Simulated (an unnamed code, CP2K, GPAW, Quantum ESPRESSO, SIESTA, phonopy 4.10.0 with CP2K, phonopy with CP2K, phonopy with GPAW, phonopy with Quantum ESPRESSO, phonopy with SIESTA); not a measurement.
# SrCl2 (Fm-3m): frozen phonons in the unit cell, part 3 of 3

Wanted: relaxed cell and Γ modes of SrCl2 (Fm-3m), from more than one program.

Quantum ESPRESSO 7.5; DFT PBE, scalar-relativistic, plane waves, SSSP efficiency pseudopotentials (first level; the others are named where they enter).

So far, highest optical zone-centre mode (no LO-TO term) (cm⁻¹): step 5 (force constants by phonopy, Quantum ESPRESSO PBE (own cell)) 171; step 7 (from forces to phonons, GPAW PBE) 172; step 11 (force constants by phonopy, SIESTA PBE TZP (own cell)) 172.

### Step 13. Forces on displaced atoms, CP2K GFN1-xTB

Extended tight binding keeps a minimal basis and fitted matrix elements, to save cost against DFT; its parameters were fitted to molecules.

This step: GFN1-xTB tight binding, periodic (CP2K 2026.2).

File forces.py:

```python
import os
import numpy as np
from ase.io import read, write
from ase.calculators.cp2k import CP2K
from glob import glob

INP = '''&FORCE_EVAL
 &DFT
  &QS
   METHOD xTB
   EPS_DEFAULT 1E-12
   &XTB
    GFN_TYPE 1
    DO_EWALD T
    CHECK_ATOMIC_CHARGES F
   &END
  &END
  &POISSON
   &EWALD
    EWALD_TYPE SPME
    ALPHA 1.0
    GMAX 75
   &END
  &END
  &KPOINTS
   SCHEME MONKHORST-PACK 6 6 6
   GAMMA_CENTERED T
  &END
  &SCF
   EPS_SCF 1E-6
   SCF_GUESS ATOMIC
   ADDED_MOS 8
   &DIAGONALIZATION
   &END
   &MIXING
    METHOD BROYDEN_MIXING
    ALPHA 0.2
    NBUFFER 10
   &END
   &SMEAR
    METHOD FERMI_DIRAC
    ELECTRONIC_TEMPERATURE 300
   &END
  &END
 &END
&END'''

def calculator(label):
    return CP2K(command='mpirun -n 4 cp2k.psmp -s', label=label, xc=None, basis_set=None, basis_set_file=None, potential_file=None,
                pseudo_potential=None, cutoff=None, max_scf=200, poisson_solver=None, stress_tensor=False, print_level='MEDIUM', inp=INP)

forces = []
for name in sorted(glob('POSCAR-*')):
    atoms = read(name, format='vasp')
    atoms.calc = calculator(name.replace('POSCAR', 'disp'))
    forces.append(atoms.get_forces())
    print(name, 'energy', round(atoms.get_potential_energy(), 6), 'eV  largest force', round(float(abs(forces[-1]).max()), 5), 'eV/A', flush=True)
    atoms.calc.close()
np.save('forces.npy', np.array(forces))
```

File POSCAR:

```
Sr Cl
 1.0000000000000000
    -3.5199053000000000    0.0000000000000000    3.5199053000000005
     0.0000000000000000    3.5199052999999991    3.5199053000000005
    -3.5199053000000000    3.5199052999999987    0.0000000000000000
 Sr  Cl 
   1   2
Direct
  0.0000000000000000  0.0000000000000000  0.0000000000000000
  0.7500000000000000  0.7499999999999998  0.7500000000000000
  0.2500000000000001  0.2499999999999999  0.2500000000000000
```

File displace.py:

```python
import phonopy
from phonopy.interface.calculator import read_crystal_structure, write_supercells_with_displacements

cell, info = read_crystal_structure('POSCAR', interface_mode='vasp')
ph = phonopy.Phonopy(cell, supercell_matrix=[1, 1, 1], primitive_matrix='P')
ph.generate_displacements(distance=0.03)
write_supercells_with_displacements('vasp', ph.supercell, ph.supercells_with_displacements)
ph.save('phonopy_disp.yaml')
print(len(ph.supercells_with_displacements), 'displaced supercells of', len(ph.supercell), 'atoms')
```

The run is started by

```
python displace.py
python forces.py
```

What it wrote:

```text
POSCAR-001 energy -250.345458 eV  largest force 0.00322 eV/A
POSCAR-002 energy -250.344778 eV  largest force 0.03571 eV/A
```

Numbers from this step:

```yaml
net_force_left_over_by_displaced_cell: 0, 0 eV/Å
```

The largest force components lie between 0.0032 and 0.036 eV/Å; forces this small want a tight SCF.

### Step 14. From forces to phonons, CP2K GFN1-xTB

File phonons.py:

```python
import numpy as np
import phonopy

ph = phonopy.load('phonopy_disp.yaml', produce_fc=False, is_nac=False)
f = np.load('forces.npy')
ph.forces = f - f.mean(axis=1, keepdims=True)
ph.produce_force_constants()
ph.symmetrize_force_constants()
ph.run_qpoints([[0, 0, 0]])
print('THz', np.round(ph.qpoints.frequencies[0], 3))
ph.set_irreps([0, 0, 0], degeneracy_tolerance=0.05)
ph.show_irreps()
```

The run is started by

```
python phonons.py
```

What it wrote:

```text
THz [-0.     0.     0.     0.97   0.97   0.97   4.764  4.764  4.764]

-------------------------------
  Irreducible representations
-------------------------------
q-point: [0. 0. 0.]
Point group: m-3m
Point group at q-point: m-3m

Original rotation matrices:

     1         2         3         4         5         6
 --------  --------  --------  --------  --------  --------
  1  0  0  -1  0  0   1  1  1  -1 -1 -1   0  1  0   0 -1  0
  0  1  0   0 -1  0   0  0 -1   0  0  1   1  0  0  -1  0  0
  0  0  1   0  0 -1  -1  0  0   1  0  0  -1 -1 -1   1  1  1

     7         8         9        10        11        12
 --------  --------  --------  --------  --------  --------
[...]
13        14        15        16        17        18
 --------  --------  --------  --------  --------  --------
[...]
37        38        39        40        41        42
[...]
43        44        45        46        47        48
[...]
Transformation matrix:

-0.500  0.000 -0.500
 0.000  0.500  0.500
 0.500  0.500  0.000

[...]
C4        S4       C4^2       sgh       C2        sgd
[...]
C4^2       sgh       C2        sgd       C3        S6
[...]
C2        sgd       C3        S6        C4        S4
[...]
C3        S6        C2        sgd       C3        S6
[...]
C4        S4        C3        S6        C4        S4
[...]
C3        S6        C2        sgd       C3        S6
 --------  --------  --------  --------  --------  --------
[...]
C2        sgd       C3        S6        C4        S4
 --------  --------  --------  --------  --------  --------
[...]
0  0 -1   0  0  1   0  0 -1   0  0  1   0  0 -1   0  0  1
  0 -1  0   0  1  0  -1  0  0   1  0  0   0  1  0   0 -1  0

Character table:

  1 (  -0.000): T1u
    ( 3,   0.0) ( 3, 180.0) ( 1,   0.0) ( 1, 180.0) ( 1, 180.0) ( 1,   0.0)
    ( 1,   0.0) ( 1, 180.0) ( 1, 180.0) ( 1,   0.0) ( 1, 180.0) ( 1,   0.0)
    ( 1, 180.0) ( 1,   0.0) ( 1, 180.0) ( 1,   0.0) ( 0,   0.0) ( 0,   0.0)
[...]
4 (   0.970): T1u
[...]
7 (   4.764): T2g
[...]
( 0,   0.0) ( 0,   0.0) ( 1,   0.0) ( 1,   0.0) ( 0,   0.0) ( 0,   0.0)
    ( 1,   0.0) ( 1,   0.0) ( 0,   0.0) ( 0,   0.0) ( 1, 180.0) ( 1, 180.0)
```

Worked out from the results:

| Property | Result |
| --- | --- |
| highest optical zone-centre mode (no LO-TO term) | 158.9 cm⁻¹ |
| lowest optical zone-centre mode | 32.36 cm⁻¹ |

No LO-TO term; unit eigenvectors of the mass-weighted matrix. The modes at Γ (shares of kinetic energy by element, %):

```tsv
mode	frequency (cm⁻¹)	symmetry	Sr %	Cl %
1	0.0	T1u	55	45
2	0.0	T1u	55	45
3	0.0	T1u	55	45
4	32.4	T1u	45	55
5	32.4	T1u	45	55
6	32.4	T1u	45	55
7	158.9	T2g	0	100
8	158.9	T2g	0	100
9	158.9	T2g	0	100
```

Displacements in mode 6 (32.4 cm⁻¹), the largest set to 1:
```
Sr1  0.81  0.00  0.00
Cl2 -1.00  0.00  0.00
Cl3 -1.00  0.00  0.00
```

Displacements in mode 8 (158.9 cm⁻¹), the largest set to 1:
```
Sr1  0.00  0.00  0.00
Cl2  0.00 -0.01 -1.00
Cl3  0.00  0.01  1.00
```

The highest optical mode goes from 171 cm⁻¹ in the first level to 159 cm⁻¹ in the same cell, which was relaxed with PBE and not with GFN1-xTB.

### Step 15. Side by side: Quantum ESPRESSO PBE SSSP efficiency 45 (own cell) and CP2K GFN1-xTB

Numbers from this step:

```
root-mean-square difference : 66.61 cm⁻¹
largest difference          : 93.42 cm⁻¹
```

Optical modes, paired by symmetry label. Frequencies side by side, by row:

```tsv
q (reciprocal lattice)	mode	Quantum ESPRESSO PBE SSSP efficiency 45 (own cell) (cm⁻¹)	CP2K GFN1-xTB (cm⁻¹)
0 0 0	4	125.8	32.36
0 0 0	5	125.8	32.36
0 0 0	6	125.8	32.36
0 0 0	7	171	158.9
0 0 0	8	171	158.9
0 0 0	9	171	158.9
```

The largest difference on the solved modes is 93.4 cm⁻¹, 55 % of the first level's highest frequency, on a mode that goes from 126 to 32 cm⁻¹.

### Step 16. All levels side by side

Results are set side by side.

Optical modes at the zone centre, no LO-TO term. Levels:

```tsv
level	volume (Å³/atom)	highest (cm⁻¹)	median (cm⁻¹)	lowest optical (cm⁻¹)	imaginary modes
Quantum ESPRESSO PBE SSSP efficiency 45 (own cell)	29.07	171	148.4	125.8	0
GPAW PBE 600	29.07	171.7	149.8	127.9	0
SIESTA PBE TZP (own cell)	31.09	172.2	164.8	157.3	0
CP2K GFN1-xTB	29.07	158.9	95.6	32.4	0
```

The highest mode spans 158.9 to 172.2 cm⁻¹ over the rows.

### Step 17. Outcome

```json
{
 "space group after relaxation": "Fm-3m",
 "highest and lowest optical mode, Quantum ESPRESSO PBE SSSP efficiency 45 (own cell)": "171 and 126 cm⁻¹",
 "highest and lowest optical mode, GPAW PBE 600": "172 and 128 cm⁻¹",
 "highest and lowest optical mode, SIESTA PBE TZP (own cell)": "172 and 157 cm⁻¹",
 "highest and lowest optical mode, CP2K GFN1-xTB": "159 and 32 cm⁻¹",
 "highest optical zone-centre mode (no LO-TO term) (first level)": "171.0 cm⁻¹"
}
```

In words: With Quantum ESPRESSO PBE the optical modes of SrCl2 at the zone centre run from 126 to 171 cm⁻¹, so it is stable at Γ. Without the LO-TO term the highest polar mode is the transverse one. In the first level's cell, GPAW PBE 600 misses Quantum ESPRESSO PBE SSSP efficiency 45 by 0.93 %, and CP2K GFN1-xTB, the farthest, misses it by 39 % of its highest frequency (root mean square). Each in its own relaxed cell, SIESTA PBE TZP misses Quantum ESPRESSO PBE SSSP efficiency 45 by 13 % of its highest frequency (root mean square). Of the further levels GPAW PBE 600 and SIESTA PBE TZP (own cell) stand closest, 12 % apart by the same measure. Where modes are paired by rank, a crossing of modes can hide larger changes than these shares show. No row of the table has an imaginary mode at the zone centre; other wavevectors were not solved. No LO-TO term was added to the displaced-cell results, so polar modes near Γ lack their splitting. Fitted and semiempirical models are trusted only near the systems that they were fitted to. These are harmonic frequencies at zero temperature: anharmonic shifts and linewidths and thermal expansion are left out.

[Host names and launcher messages were left out of these logs when they were recorded.]

[Logs are printed without paths, hosts, clocks, repeated set-up lines and the standing remarks that a program may print on its own settings, such as how far it seeks lower states.]

[Hosts, paths, dates, database ids (printed as entryN), source tags and the programs' standing remarks are cut or masked in the printed files.]
